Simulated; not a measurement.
**EuAsPt: parallel and opposed starts**

Does EuAsPt prefer parallel or opposed moments?

Main program and level: unnamed code; LDA with U = 6 eV on Eu f; plane-wave spin-polarised DFT, collinear, default PAW files, self-consistent single point.

Experimental background.

“Complex magnetic phase diagram in noncentrosymmetric EuPtAs” (2021, arxiv:2111.03879) reports for EuPtAs, tetragonal LaPtSi-type, by isothermal magnetisation (Pb-flux-grown single crystal, field-polarised state, 2 K): moment (saturated moment per Eu, field along c above 8.2 T) 7 μB [Field-polarised saturation moment along c, not the zero-field ordered moment of the …].

### 1. The structure

Symmetry: I4_1md, No. 109, tetragonal system. The conventional cell has a = 4.232 Å, b = 4.232 Å, c = 14.946 Å, α = 90.00°, β = 90.00°, γ = 90.00°. Eu has 6 As at 3.23 to 3.28 Å and 6 Pt at 3.24 to 3.27 Å nearest. As has 3 Pt at 2.46 to 2.47 Å and 6 Eu at 3.23 to 3.28 Å nearest. Nearest to Pt lie 3 As at 2.46 to 2.47 Å and 6 Eu at 3.24 to 3.27 Å. Farther neighbours are not listed.

### 2. Run 1 (ferro ++)

The first start has every moment pointing the same way.

File input.yaml:

```yaml
crystal:
  lattice:
    - [-2.1158131556, 2.1158131556, 7.4732050028]
    - [2.1158131556, -2.1158131556, 7.4732050028]
    - [2.1158131556, 2.1158131556, -7.4732050028]
  atoms:
    - { symbol: Eu, position: [0.74953758, 0.74953758, 0.0], spin: 7.0 }
    - { symbol: Eu, position: [0.49953758, 0.99953758, 0.5], spin: 7.0 }
    - { symbol: As, position: [0.33150603, 0.33150603, 0.0] }
    - { symbol: As, position: [0.08150603, 0.58150603, 0.5] }
    - { symbol: Pt, position: [0.91603045, 0.41603045, 0.5] }
    - { symbol: Pt, position: [0.16603045, 0.16603045, 0.0] }
magnetization:
  spin_polarized: true
kpoints:
  mp_grid: { grid: [14, 14, 14] }
hamiltonian:
  xc: lda
  hubbard:
    sites: [{ species: Eu, l: f, u_eff: 6.0 }]
    projectors: ortho-atomic
scf:
  occupations: { method: fermi_dirac, width: 0.1 }
  lower_state_search: "off"
checkpoint:
  write: ground.run
  compress: false
  write_wavefunctions: false
  write_every: 100000
```

Run with:

```console
$ dft run input.yaml --threads 8 --pin off --max-ram 15360MiB --backend cpu --events-out ev --progress --plain --runs-dir out
```

Numbers of over 12 decimals in the logs are rounded to 6 here.

The program printed:

```text
basis.fft_grid_basis auto: the FFT boxes are laid along the combinations [[1, 0, 1], [0, 1, 1], [0, 0, 1]] of the cell's own vectors, 4.232, 4.232 and 8.050 Å long. The dense box has 30×30×54 points. Along the cell's own vectors, as sized, it would have 54×54×54, 3.24 times as many. Of the 8 symmetry operations that the crystal satisfies within crystal.symmetry.tolerance (time reversal apart; of a slab, those that ke [...]
Engine: dft, x86_64-unknown-linux-gnu
Pseudopotentials: kind: paw
Pseudopotential: Eu, paw, valence charge 17, recommended cutoff 420 eV (normal), Eu.paw
Pseudopotential: As, paw, valence charge 15, recommended cutoff 420 eV (normal), As.paw
Pseudopotential: Pt, paw, valence charge 18, recommended cutoff 420 eV (normal), Pt.paw
Functional definition: SPW92
  exchange = slater_x
  correlation = pw_c
Crystal: 6 atoms, lattice volume = 133.820 Å³
Basis set: ecut = 420 eV, 2585 PW (Γ), FFT grids on a1+a3, a2+a3, a3
Bands: 69, of which v1, the nominal top of the filled ones, is band 50 counted from 1 (49 counted from 0)
Symmetry: 8 space group operations
Space group: I41md (ITA 109), of the structure as read, at distance tolerance 5.1e-5 Å
Magnetic group: BNS 109.239 (UNI 899), of the structure as read, at distance tolerance 5.1e-5 Å
k-points: 244 of 2744 (time reversal used)
Non-local potential: Eu, projectors of the file, l = 0: 3, l = 1: 2, l = 2: 2, l = 3: 3
Non-local potential: As, projectors of the file, l = 0: 2, l = 1: 2, l = 2: 3, l = 3: 1
Non-local potential: Pt, projectors of the file, l = 0: 3, l = 1: 2, l = 2: 2, l = 3: 1
PAW form: soft (Blöchl's): semilocal exchange-correlation on the pseudo side does not see the compensation charge
PAW frozen core: Eu, regenerated for the run's functional, and the local potential with it (the file was generated under x = pbe(κ = 0.804, μ = 0.219515), c = pbe(β = 0.066725))
PAW frozen core: As, regenerated for the run's functional, and the local potential with it (the file was generated under x = pbe(κ = 0.804, μ = 0.219515), c = pbe(β = 0.066725))
PAW frozen core: Pt, regenerated for the run's functional, and the local potential with it (the file was generated under x = pbe(κ = 0.804, μ = 0.219515), c = pbe(β = 0.066725))
PAW one-centre angular grid: Eu, 590 points (default); XC on 64 Gauss nodes
PAW one-centre angular grid: As, 590 points (default); XC on 64 Gauss nodes
PAW one-centre angular grid: Pt, 590 points (default); XC on 64 Gauss nodes
Initial density: superposition of atomic densities (chi_scale 0.1, normalization cell)
Starting moments: Σ|m| = 14 μB on 2 of 6 sites
Initial wavefunctions: pseudopotential atomic-orbital guess
Functional: x = slater, c = lda
SCF iter   1: F=—  HF=-51172.995245 eV  |F-HF|=—  |Δ(HF+E_count)|=         —  Δρ=2.57e-1 (↑2.57e-1 ↓1.91e-1)  dr2=1.56e1  dr2_m=6.00e1  M=14.706 μB ∫|m|=15.002 μB  β_m=1.00  ethr=3.10e-3  ⟨swp⟩=5.9  Hψ=111920  notcnv=0  defer=81
preconditioner: auto → Kerker (q_TF=auto, 2.599 Å⁻¹)  [metal: Δε(μ)=0.001 eV  Ē_g=10.879 eV  σ=0.100 eV  W_gap=0.00  n_scr=42 (ndim 8)  ℏωp=24.9 eV  f_vac=0.000  D(μ)=3.50/eV (n_scr^D=24)]
spin=Collinear: Kerker preconditioning applied to the charge; magnetization (m = ρ↑ − ρ↓) channel mixes plain (no charge-response kernel on spin).
SCF iter   2: F=—  HF=-51157.639785 eV  |F-HF|=—  |Δ(HF+E_count)|=    1.54e1  Δρ=4.85e-2 (↑4.85e-2 ↓2.14e-2)  dr2=2.74e0  dr2_m=1.14e0  M=14.191 μB ∫|m|=14.526 μB  β_m=1.00  ethr=3.10e-3  ⟨swp⟩=3.3  Hψ=80001  notcnv=0  defer=3191
SCF iter   3: F=—  HF=-51163.894104 eV  |F-HF|=—  |Δ(HF+E_count)|=    6.25e0  Δρ=1.29e-2 (↑1.29e-2 ↓6.66e-3)  dr2=4.01e-1  dr2_m=2.84e-2  M=14.048 μB ∫|m|=14.331 μB  β_m=1.00  ethr=2.74e-3  ⟨swp⟩=3.9  Hψ=80045  notcnv=0  defer=3291
SCF iter   4: F=—  HF=-51168.470346 eV  |F-HF|=—  |Δ(HF+E_count)|=    4.58e0  Δρ=1.14e-2 (↑1.14e-2 ↓4.99e-3)  dr2=2.61e-1  dr2_m=4.09e-2  M=13.943 μB ∫|m|=14.218 μB  β_m=0.30  ethr=4.01e-4  ⟨swp⟩=3.9  Hψ=71965  notcnv=0  defer=3380
SCF iter   5: F=—  HF=-51172.159551 eV  |F-HF|=—  |Δ(HF+E_count)|=    3.69e0  Δρ=4.65e-3 (↑2.27e-3 ↓4.65e-3)  dr2=3.18e-2  dr2_m=1.10e-2  M=13.994 μB ∫|m|=14.253 μB  β_m=1.00  ethr=2.61e-4  ⟨swp⟩=2.3  Hψ=54337  notcnv=0  defer=3375
SCF iter   6: F=—  HF=-51173.418941 eV  |F-HF|=—  |Δ(HF+E_count)|=    1.26e0  Δρ=4.29e-3 (↑4.29e-3 ↓1.93e-3)  dr2=1.34e-2  dr2_m=7.33e-3  M=13.960 μB ∫|m|=14.222 μB  β_m=0.30  ethr=3.18e-5  ⟨swp⟩=2.6  Hψ=72763  notcnv=0  defer=3353
SCF iter   7: F=—  HF=-51173.924625 eV  |F-HF|=—  |Δ(HF+E_count)|=   5.06e-1  Δρ=7.51e-3 (↑7.51e-3 ↓1.14e-3)  dr2=5.26e-2  dr2_m=2.16e-2  M=13.916 μB ∫|m|=14.187 μB  β_m=0.30  ethr=1.34e-5  ⟨swp⟩=2.5  Hψ=59420  notcnv=0  defer=3346
SCF iter   8: F=—  HF=-51174.122648 eV  |F-HF|=—  |Δ(HF+E_count)|=   1.98e-1  Δρ=1.88e-3 (↑1.88e-3 ↓1.21e-3)  dr2=1.11e-3  dr2_m=2.82e-3  M=13.955 μB ∫|m|=14.215 μB  β_m=1.00  ethr=1.34e-5  ⟨swp⟩=2.4  Hψ=56879  notcnv=0  defer=3334
SCF iter   9: F=—  HF=-51174.243755 eV  |F-HF|=—  |Δ(HF+E_count)|=   1.21e-1  Δρ=2.79e-4 (↑2.78e-4 ↓2.79e-4)  dr2=1.64e-4  dr2_m=5.87e-5  M=13.961 μB ∫|m|=14.219 μB  β_m=1.00  ethr=1.11e-6  ⟨swp⟩=2.5  Hψ=53986  notcnv=0  defer=3334
SCF iter  10: F=—  HF=-51174.294347 eV  |F-HF|=—  |Δ(HF+E_count)|=   5.06e-2  Δρ=7.53e-4 (↑7.53e-4 ↓3.24e-4)  dr2=1.09e-3  dr2_m=9.36e-5  M=13.968 μB ∫|m|=14.222 μB  β_m=0.30  ethr=1.64e-7  ⟨swp⟩=2.5  Hψ=60661  notcnv=0  defer=3334
Mixer restart at iter 10: flushing history
spin-set hold released at iteration 10 (settled: charge residual and site-moment steps within their bounds): the magnetisation degrees of freedom join the quasi-Newton model from the next iteration; the mixer history was flushed
SCF iter  11: F=—  HF=-51174.318354 eV  |F-HF|=—  |Δ(HF+E_count)|=   2.40e-2  Δρ=3.64e-4 (↑2.34e-4 ↓3.64e-4)  dr2=2.71e-4  dr2_m=3.74e-5  M=13.966 μB ∫|m|=14.219 μB  β_m=0.60  ethr=1.64e-7  ⟨swp⟩=2.1  Hψ=53850  notcnv=0  defer=3334
SCF iter  12: F=—  HF=-51174.342629 eV  |F-HF|=—  |Δ(HF+E_count)|=   2.43e-2  Δρ=2.34e-4 (↑2.29e-4 ↓2.34e-4)  dr2=2.22e-4  dr2_m=1.28e-5  M=13.966 μB ∫|m|=14.217 μB  β_m=0.55  ethr=1.64e-7  ⟨swp⟩=3.0  Hψ=58231  notcnv=0  defer=3334
SCF iter  13: F=—  HF=-51174.342668 eV  |F-HF|=—  |Δ(HF+E_count)|=   3.92e-5  Δρ=2.40e-4 (↑2.40e-4 ↓1.35e-4)  dr2=1.01e-5  dr2_m=4.29e-5  M=13.963 μB ∫|m|=14.215 μB  β_m=0.76  ethr=1.64e-7  ⟨swp⟩=2.0  Hψ=47110  notcnv=0  defer=3334
SCF iter  14: F=—  HF=-51174.342668 eV  |F-HF|=—  |Δ(HF+E_count)|=   5.22e-7  Δρ=6.39e-5 (↑6.39e-5 ↓3.32e-5)  dr2=1.08e-6  dr2_m=2.82e-6  M=13.963 μB ∫|m|=14.215 μB  β_m=0.88  ethr=1.01e-8  ⟨swp⟩=2.0  Hψ=53419  notcnv=0  defer=3334
SCF iter  15: F=—  HF=-51174.342669 eV  |F-HF|=—  |Δ(HF+E_count)|=   9.28e-7  Δρ=4.23e-6 (↑4.23e-6 ↓3.28e-6)  dr2=1.21e-7  dr2_m=1.39e-9  M=13.963 μB ∫|m|=14.215 μB  β_m=0.80  ethr=1.08e-9  ⟨swp⟩=2.1  Hψ=51664  notcnv=0  defer=3333
SCF iter  16: F=-51174.342669 eV  HF=-51174.342669 eV  |F-HF|=2.40e-8  |Δ(HF+E_count)|=   7.58e-8  Δρ=2.11e-6 (↑2.09e-6 ↓2.11e-6)  dr2=2.92e-8  dr2_m=2.24e-9  M=13.963 μB ∫|m|=14.215 μB  ethr=1.00e-10  ⟨swp⟩=12.6  Hψ=144014  notcnv=0
SCF 1 converged in 16 iterations: F = -51174.342669 eV  dr2 = 2.92e-8
  greatest PAW one-centre occupation: 1.000 electrons in one spin orbital (limit 2), on the Eu atom at site 1 (counted from 0), in its partial waves of l = 0
SCF converged after 16 iterations
Magnetization: 13.9634 μB (56.9817 up, 43.0183 down)
Absolute magnetization: 14.2127 μB (∫|ρ↑−ρ↓|, with the PAW one-centre terms)
Spin contamination: 0.1447 ħ² per cell (⟨S²⟩ above its minimum at these occupations)
Per-site moments (μB) at R_I (Å): [(6.891467, 1.333740), (6.891467, 1.333740), (-0.024072, 1.016516), (-0.024072, 1.016516), (-0.030736, 1.016516), (-0.030736, 1.016516)]
Free energy (F): -51174.342669 eV
Harris-Foulkes:  -51174.342669 eV  (|F-HF|=2.40e-8)
Internal energy: -51174.260213 eV  (E = F + TS)
E sigma→0 (E₀):  -51174.301441 eV
Entropy (-TS):   -0.082457 eV (-13.743 meV/atom)
Fermi energy:    13.837617 eV
--- Per-component energies (eV) ---
  E_band       = -873.822062
  E_kinetic    = 2192.443683
  E_local      = -11035.341731  (includes V_loc(G=0)·N_el)
  E_nonlocal   = 58.542904
  E_hartree    = 4864.780751
  E_xc         = -1031.200721
  E_vxc        = -1171.266489  (∫ρ·V_xc dr)
  E_hubbard    = 0.484851  (on-site DFT+U / exact-exchange correction)
  E_vhub       = -40.688783  (the Hubbard potential's part of the band-sum identity)
  E_paw        = -34251.510499  (= ΣΔE_a)
  E_vpaw       = -607.072910  (= ΣTr[D̂ρ^β])
  E_aug_tail   = 0.000342  (compensation charges beyond the density's cutoff)
  E_ewald      = -11979.807769
  E_core_change = 7.347976  (= ΣΔE_core)
  E_smearing   = -0.082457  (= −TS)
  E_closure    = 0.000000  (closes the sum)
  Σ components = -51174.342669   (vs F -51174.342669, Δ=0.00e0)
Occupation matrices written to <dir>
```

Wall time 67 s (8 threads of Intel Xeon 6975P-C (Granite Rapids), shared host); peak memory 3.6 GiB; 8.4 min of CPU time.

Site moment by atom:

| atom | site moment (μB) |
| --- | --- |
| Eu1 | 6.89 |
| Eu2 | 6.89 |
| As3 | -0.02 |
| As4 | -0.02 |
| Pt5 | -0.03 |
| Pt6 | -0.03 |

The run ends ferromagnetic, with moments up to 6.89 μB.

### 3. Run 2 (antiferro q=(0,0,1/2) +−+−)

Wavevectors q are in fractions of the reciprocal vectors of the first cell as typed.

Now an order with opposed moments, at the same cutoff and smearing.

The cell is doubled to 12 atoms to hold this order.

input.yaml, the sections that differ from step 2:

```yaml
crystal:
  lattice:
    - [-2.1158131556, 2.1158131556, 7.4732050028]
    - [2.1158131556, -2.1158131556, 7.4732050028]
    - [4.2316263112, 4.2316263112, -14.9464100056]
  atoms:
    - { symbol: Eu, position: [0.74953758, 0.74953758, 0.0], spin: 7.0 }
    - { symbol: Eu, position: [0.74953758, 0.74953758, 0.5], spin: -7.0 }
    - { symbol: Eu, position: [0.49953758, 0.99953758, 0.25], spin: 7.0 }
    - { symbol: Eu, position: [0.49953758, 0.99953758, 0.75], spin: -7.0 }
    - { symbol: As, position: [0.33150603, 0.33150603, 0.0] }
    - { symbol: As, position: [0.33150603, 0.33150603, 0.5] }
    - { symbol: As, position: [0.08150603, 0.58150603, 0.25] }
    - { symbol: As, position: [0.08150603, 0.58150603, 0.75] }
    - { symbol: Pt, position: [0.91603045, 0.41603045, 0.25] }
    - { symbol: Pt, position: [0.91603045, 0.41603045, 0.75] }
    - { symbol: Pt, position: [0.16603045, 0.16603045, 0.0] }
    - { symbol: Pt, position: [0.16603045, 0.16603045, 0.5] }
kpoints:
  mp_grid: { grid: [14, 14, 7] }
# magnetization, hamiltonian, scf, checkpoint: as in step 2
```

The program printed:

```text
Engine: dft, x86_64-unknown-linux-gnu
Pseudopotentials: kind: paw
Pseudopotential: Eu, paw, valence charge 17, recommended cutoff 420 eV (normal), Eu.paw
Pseudopotential: As, paw, valence charge 15, recommended cutoff 420 eV (normal), As.paw
Pseudopotential: Pt, paw, valence charge 18, recommended cutoff 420 eV (normal), Pt.paw
Functional definition: SPW92
  exchange = slater_x
  correlation = pw_c
Crystal: 12 atoms, lattice volume = 267.640 Å³
Basis set: ecut = 420 eV, 5195 PW (Γ)
Bands: 137, of which v1, the nominal top of the filled ones, is band 100 counted from 1 (99 counted from 0)
Symmetry: 2 space group operations
Space group: Pc (ITA 7), of the structure as read, at distance tolerance 6.4e-5 Å
Magnetic group: BNS 7.30 (UNI 37), of the structure as read, at distance tolerance 6.4e-5 Å
k-points: 400 of 1372 (time reversal used)
Non-local potential: Eu, projectors of the file, l = 0: 3, l = 1: 2, l = 2: 2, l = 3: 3
Non-local potential: As, projectors of the file, l = 0: 2, l = 1: 2, l = 2: 3, l = 3: 1
Non-local potential: Pt, projectors of the file, l = 0: 3, l = 1: 2, l = 2: 2, l = 3: 1
PAW form: soft (Blöchl's): semilocal exchange-correlation on the pseudo side does not see the compensation charge
PAW frozen core: Eu, regenerated for the run's functional, and the local potential with it (the file was generated under x = pbe(κ = 0.804, μ = 0.219515), c = pbe(β = 0.066725))
PAW frozen core: As, regenerated for the run's functional, and the local potential with it (the file was generated under x = pbe(κ = 0.804, μ = 0.219515), c = pbe(β = 0.066725))
PAW frozen core: Pt, regenerated for the run's functional, and the local potential with it (the file was generated under x = pbe(κ = 0.804, μ = 0.219515), c = pbe(β = 0.066725))
PAW one-centre angular grid: Eu, 590 points (default); XC on 64 Gauss nodes
PAW one-centre angular grid: As, 590 points (default); XC on 64 Gauss nodes
PAW one-centre angular grid: Pt, 590 points (default); XC on 64 Gauss nodes
Initial density: superposition of atomic densities (chi_scale 0.1, normalization cell)
Starting moments: Σ|m| = 28 μB on 4 of 12 sites
Starting magnetic order: antiferromagnet; a translation exchanges its spin sublattices: spin-degenerate at every k-point
Initial wavefunctions: pseudopotential atomic-orbital guess
Functional: x = slater, c = lda
iter 1 solved again at ethr=1.53e-2 eV; its pass at ethr=1.00e-1 eV (dr2=3.06e1 eV) is discarded
SCF iter   1: F=—  HF=-102346.091059 eV  |F-HF|=—  |Δ(HF+E_count)|=         —  Δρ=2.26e-1 (↑2.26e-1 ↓2.26e-1)  dr2=3.08e1  dr2_m=1.20e2  M=0.000 μB ∫|m|=29.631 μB  β_m=1.00  ethr=1.53e-2  ⟨swp⟩=2.2  Hψ=244974  notcnv=0
preconditioner: auto → Kerker (q_TF=auto, 2.599 Å⁻¹)  [metal: Δε(μ)=0.005 eV  Ē_g=10.784 eV  σ=0.100 eV  W_gap=0.01  n_scr=84 (ndim 8)  ℏωp=24.9 eV  f_vac=0.000  D(μ)=6.38/eV (n_scr^D=38)]
spin=Collinear: Kerker preconditioning applied to the charge; magnetization (m = ρ↑ − ρ↓) channel mixes plain (no charge-response kernel on spin).
SCF iter   2: F=—  HF=-102315.768135 eV  |F-HF|=—  |Δ(HF+E_count)|=    3.03e1  Δρ=3.84e-2 (↑3.84e-2 ↓3.84e-2)  dr2=5.95e0  dr2_m=2.34e0  M=0.000 μB ∫|m|=28.852 μB  β_m=1.00  ethr=1.53e-2  ⟨swp⟩=6.7  Hψ=136621  notcnv=0  defer=2
SCF iter   3: F=—  HF=-102326.536315 eV  |F-HF|=—  |Δ(HF+E_count)|=    1.08e1  Δρ=9.11e-3 (↑9.11e-3 ↓9.11e-3)  dr2=6.31e-1  dr2_m=4.30e-2  M=0.000 μB ∫|m|=28.510 μB  β_m=1.00  ethr=2.97e-3  ⟨swp⟩=6.9  Hψ=161423  notcnv=0  defer=285
SCF iter   4: F=—  HF=-102336.963979 eV  |F-HF|=—  |Δ(HF+E_count)|=    1.04e1  Δρ=4.87e-3 (↑4.87e-3 ↓4.87e-3)  dr2=1.68e-1  dr2_m=2.79e-2  M=0.000 μB ∫|m|=28.378 μB  β_m=0.30  ethr=3.15e-4  ⟨swp⟩=7.7  Hψ=164660  notcnv=0  defer=39
SCF iter   5: F=—  HF=-102344.265443 eV  |F-HF|=—  |Δ(HF+E_count)|=    7.30e0  Δρ=4.50e-3 (↑4.50e-3 ↓4.50e-3)  dr2=2.26e-2  dr2_m=4.03e-2  M=0.000 μB ∫|m|=28.355 μB  β_m=0.30  ethr=8.39e-5  ⟨swp⟩=6.8  Hψ=152778  notcnv=0  defer=76
Mixer restart at iter 5: flushing history
spin-set hold released at iteration 5 (site moments contracting): the magnetisation degrees of freedom join the quasi-Newton model from the next iteration; the mixer history was flushed
SCF iter   6: F=—  HF=-102346.649052 eV  |F-HF|=—  |Δ(HF+E_count)|=    2.38e0  Δρ=4.67e-3 (↑4.67e-3 ↓4.67e-3)  dr2=1.32e-2  dr2_m=4.75e-2  M=0.000 μB ∫|m|=28.324 μB  β_m=0.61  ethr=1.13e-5  ⟨swp⟩=7.8  Hψ=147867  notcnv=0  defer=605
SCF iter   7: F=—  HF=-102348.680991 eV  |F-HF|=—  |Δ(HF+E_count)|=    2.03e0  Δρ=1.11e-3 (↑1.11e-3 ↓1.11e-3)  dr2=2.82e-3  dr2_m=2.53e-3  M=0.000 μB ∫|m|=28.306 μB  β_m=0.63  ethr=6.62e-6  ⟨swp⟩=7.6  Hψ=164783  notcnv=0  defer=504
SCF iter   8: F=—  HF=-102348.687978 eV  |F-HF|=—  |Δ(HF+E_count)|=   6.99e-3  Δρ=1.20e-3 (↑1.20e-3 ↓1.20e-3)  dr2=3.99e-3  dr2_m=2.51e-3  M=0.000 μB ∫|m|=28.285 μB  β_m=0.65  ethr=1.41e-6  ⟨swp⟩=5.6  Hψ=135680  notcnv=0  defer=156
SCF iter   9: F=—  HF=-102348.687172 eV  |F-HF|=—  |Δ(HF+E_count)|=   8.06e-4  Δρ=3.09e-4 (↑3.09e-4 ↓3.09e-4)  dr2=3.36e-4  dr2_m=1.82e-4  M=0.000 μB ∫|m|=28.297 μB  β_m=0.82  ethr=1.41e-6  ⟨swp⟩=3.5  Hψ=111510  notcnv=0  defer=209
SCF iter  10: F=—  HF=-102348.686744 eV  |F-HF|=—  |Δ(HF+E_count)|=   4.29e-4  Δρ=6.84e-5 (↑6.84e-5 ↓6.84e-5)  dr2=7.53e-5  dr2_m=3.93e-6  M=0.000 μB ∫|m|=28.300 μB  β_m=0.91  ethr=1.68e-7  ⟨swp⟩=3.3  Hψ=107891  notcnv=0  defer=61
SCF iter  11: F=—  HF=-102348.686738 eV  |F-HF|=—  |Δ(HF+E_count)|=   5.34e-6  Δρ=2.97e-5 (↑2.97e-5 ↓2.97e-5)  dr2=1.82e-5  dr2_m=4.14e-8  M=0.000 μB ∫|m|=28.301 μB  β_m=0.86  ethr=3.77e-8  ⟨swp⟩=4.0  Hψ=119022  notcnv=0  defer=7
Error: SIGTERM received: cancelled by the caller after 11 completed SCF iterations
```

It took 7.5 min on 8 threads; peak memory 15 GiB.

Residual by cycle:

cycle, log10 residual and a bar from the least value:
```
        1        1.5 ##############################
        2        0.8 ###########################
        3       -0.2 ######################
        4       -0.8 ###################
        5       -1.6 ###############
        6       -1.9 ##############
        7       -2.5 ###########
        8       -2.4 ###########
        9       -3.5 ######
       10       -4.1 ###
       11       -4.7
```

The run was cut off at its time limit.

After 11 cycles the residual stands at 1.8e-5.

The program's message: “Error: SIGTERM received: cancelled by the caller after 11 completed SCF iterations”

### 4. Run 3 (antiferro +−)

The density is converged from the given moments; the state reached depends on that start.

input.yaml, the sections that differ from step 3:

```yaml
crystal:
  lattice:
    - [-2.1158131556, 2.1158131556, 7.4732050028]
    - [2.1158131556, -2.1158131556, 7.4732050028]
    - [2.1158131556, 2.1158131556, -7.4732050028]
  atoms:
    - { symbol: Eu, position: [0.74953758, 0.74953758, 0.0], spin: 7.0 }
    - { symbol: Eu, position: [0.49953758, 0.99953758, 0.5], spin: -7.0 }
    - { symbol: As, position: [0.33150603, 0.33150603, 0.0] }
    - { symbol: As, position: [0.08150603, 0.58150603, 0.5] }
    - { symbol: Pt, position: [0.91603045, 0.41603045, 0.5] }
    - { symbol: Pt, position: [0.16603045, 0.16603045, 0.0] }
kpoints:
  mp_grid: { grid: [14, 14, 14] }
# magnetization, hamiltonian, scf, checkpoint: as in step 3
```

The program printed:

```text
[...]
Crystal: 6 atoms, lattice volume = 133.820 Å³
Basis set: ecut = 420 eV, 2585 PW (Γ), FFT grids on a1+a3, a2+a3, a3
Bands: 69, of which v1, the nominal top of the filled ones, is band 50 counted from 1 (49 counted from 0)
Symmetry: 4 space group operations
[...]
k-points: 428 of 2744 (time reversal used)
[...]
Per-site moments (μB) at R_I (Å): [(6.894368, 1.333740), (-6.894371, 1.333740), (-0.00606045, 1.016516), (0.00606024, 1.016516), (0.00836414, 1.016516), (-0.00836472, 1.016516)]
Free energy (F): -51174.342678 eV
[...]
Internal energy: -51174.260532 eV  (E = F + TS)
E sigma→0 (E₀):  -51174.301605 eV
Entropy (-TS):   -0.082146 eV (-13.691 meV/atom)
Fermi energy:    13.839966 eV
[...]
Occupation matrices written to <dir>
[key lines of the parts left out:]
SCF converged after 15 iterations
Magnetization: -0.0000 μB (50.0000 up, 50.0000 down)
```

Run time: 1.8 min. Hardware: 8 threads; peak memory 6.1 GiB; 14 min of CPU time.

Site moment by atom:

| atom | site moment (μB) |
| --- | --- |
| Eu1 | 6.89 |
| Eu2 | -6.89 |
| As3 | -0.01 |
| As4 | 0.01 |
| Pt5 | 0.01 |
| Pt6 | -0.01 |

The run ends antiferromagnetic, with moments up to 6.89 μB.

(Continued in part 2 of 2.)

[Logs and program files are shortened in this print: banners, set-up blocks, solver, clock and traceback lines can be left out without a mark of their own.]

[Logs are printed without paths, hosts, clocks, repeated set-up lines and the standing remarks that a program may print on its own settings, such as how far it seeks lower states.]

[Hosts, paths, dates, database ids (printed as entryN), source tags and the programs' standing remarks are cut or masked in the printed files.]

[Where a cell is said to come from a database of computed structures, the database is the Materials Project.]
